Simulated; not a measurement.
# YbPd (Pm-3m): heat capacity C_V against temperature, fitted and tested on a withheld row

System: YbPd (Pm-3m), 1 Yb and 1 Pd in the cell. Cell as run: a = 3.424, b = 3.424, c = 3.424 Å, angles 90.0, 90.0, 90.0°, 2 atoms. From the study “YbPd (Pm-3m): from the cell to its phonons”.

Method: DFT PBEsol, scalar-relativistic, plane waves, PAW. Settings shared by all rows: cutoff 420 eV, 10×10×10 k-mesh, 2×2×2 q-mesh, Methfessel-Paxton occupations, smearing width 0.15 eV. The q mesh stands for a supercell only 6.8 Å across, so branches between the solved wavevectors are rough. The phonon runs are without spin polarisation, although Yb often carries a moment. The 4f shell is treated without a U, so valence and screening may be off. Spin-orbit coupling is left out, which can matter for the heavy elements here. These are harmonic frequencies at zero temperature: anharmonic shifts, linewidths and thermal expansion are left out.

Harmonic thermodynamic functions per atom, from the density of states. Interpolated from a 2×2×2 q mesh, rough between the solved points.

Computed values, one withheld:

```tsv
temperature (K)	heat capacity C_V (J/mol-atom/K)
0	0.00
50	15.24
100	21.73
200	24.07
300	24.55
400	24.72
500	24.80
600	24.84
700	24.87
800	24.88
900	24.90
1000	?
```

Q: Fit the rows given and predict the heat capacity C_V at temperature = 1000 K.

**Law.** At high temperature the harmonic heat capacity approaches 3R as C_V = 3R (1 − Θ²/20T² + b/T⁴), a parabola in 1/T², with Θ the second-moment Debye temperature. Only rows above 0.85 × 3R are used. In symbols, C_V = c0 + c1 w + c2 w², w = 10⁴/T², with heat capacity C_V in J/mol-atom/K.

**Fit.** Least squares on 9 rows gives c0 = 24.941, c1 = -3.5703 and c2 = 0.35934.

```tsv
temperature (K)	w	computed	fit	computed − fit
100	1	21.73	21.730	0.000
200	0.25	24.07	24.071	-0.001
300	0.11111	24.55	24.549	0.001
400	0.0625	24.72	24.719	0.001
500	0.04	24.80	24.799	0.001
600	0.027778	24.84	24.842	-0.002
700	0.020408	24.87	24.868	0.002
800	0.015625	24.88	24.885	-0.005
900	0.012346	24.90	24.897	0.003
```

The intercept, 24.94, stands against 3R = 24.94 J/(mol K). From the linear term, Θ = √(−20 × 10⁴ c1 / c0) = 169 K.

**Prediction.** At temperature = 1000 K, w = 0.01, so the law predicts 24.905 J/mol-atom/K. The computed value is 24.90 J/mol-atom/K, within one unit of its last digit of the prediction. The row lies beyond the fitted rows, so this is an extrapolation. The miss is of the size of the rounding of the printed values.

Run time: 97 s on 8 threads of Arm Neoverse N1, shared host (DFPT phonons, PBEsol, YbPd, 2 atoms, k-mesh 10×10×10, cutoff 420 eV, q-mesh 2×2×2).

[Logs are printed without paths, hosts, clocks, repeated set-up lines and the standing remarks that a program may print on its own settings, such as how far it seeks lower states.]

[Hosts, paths, dates, database ids (printed as entryN), source tags and the programs' standing remarks are cut or masked in the printed files.]
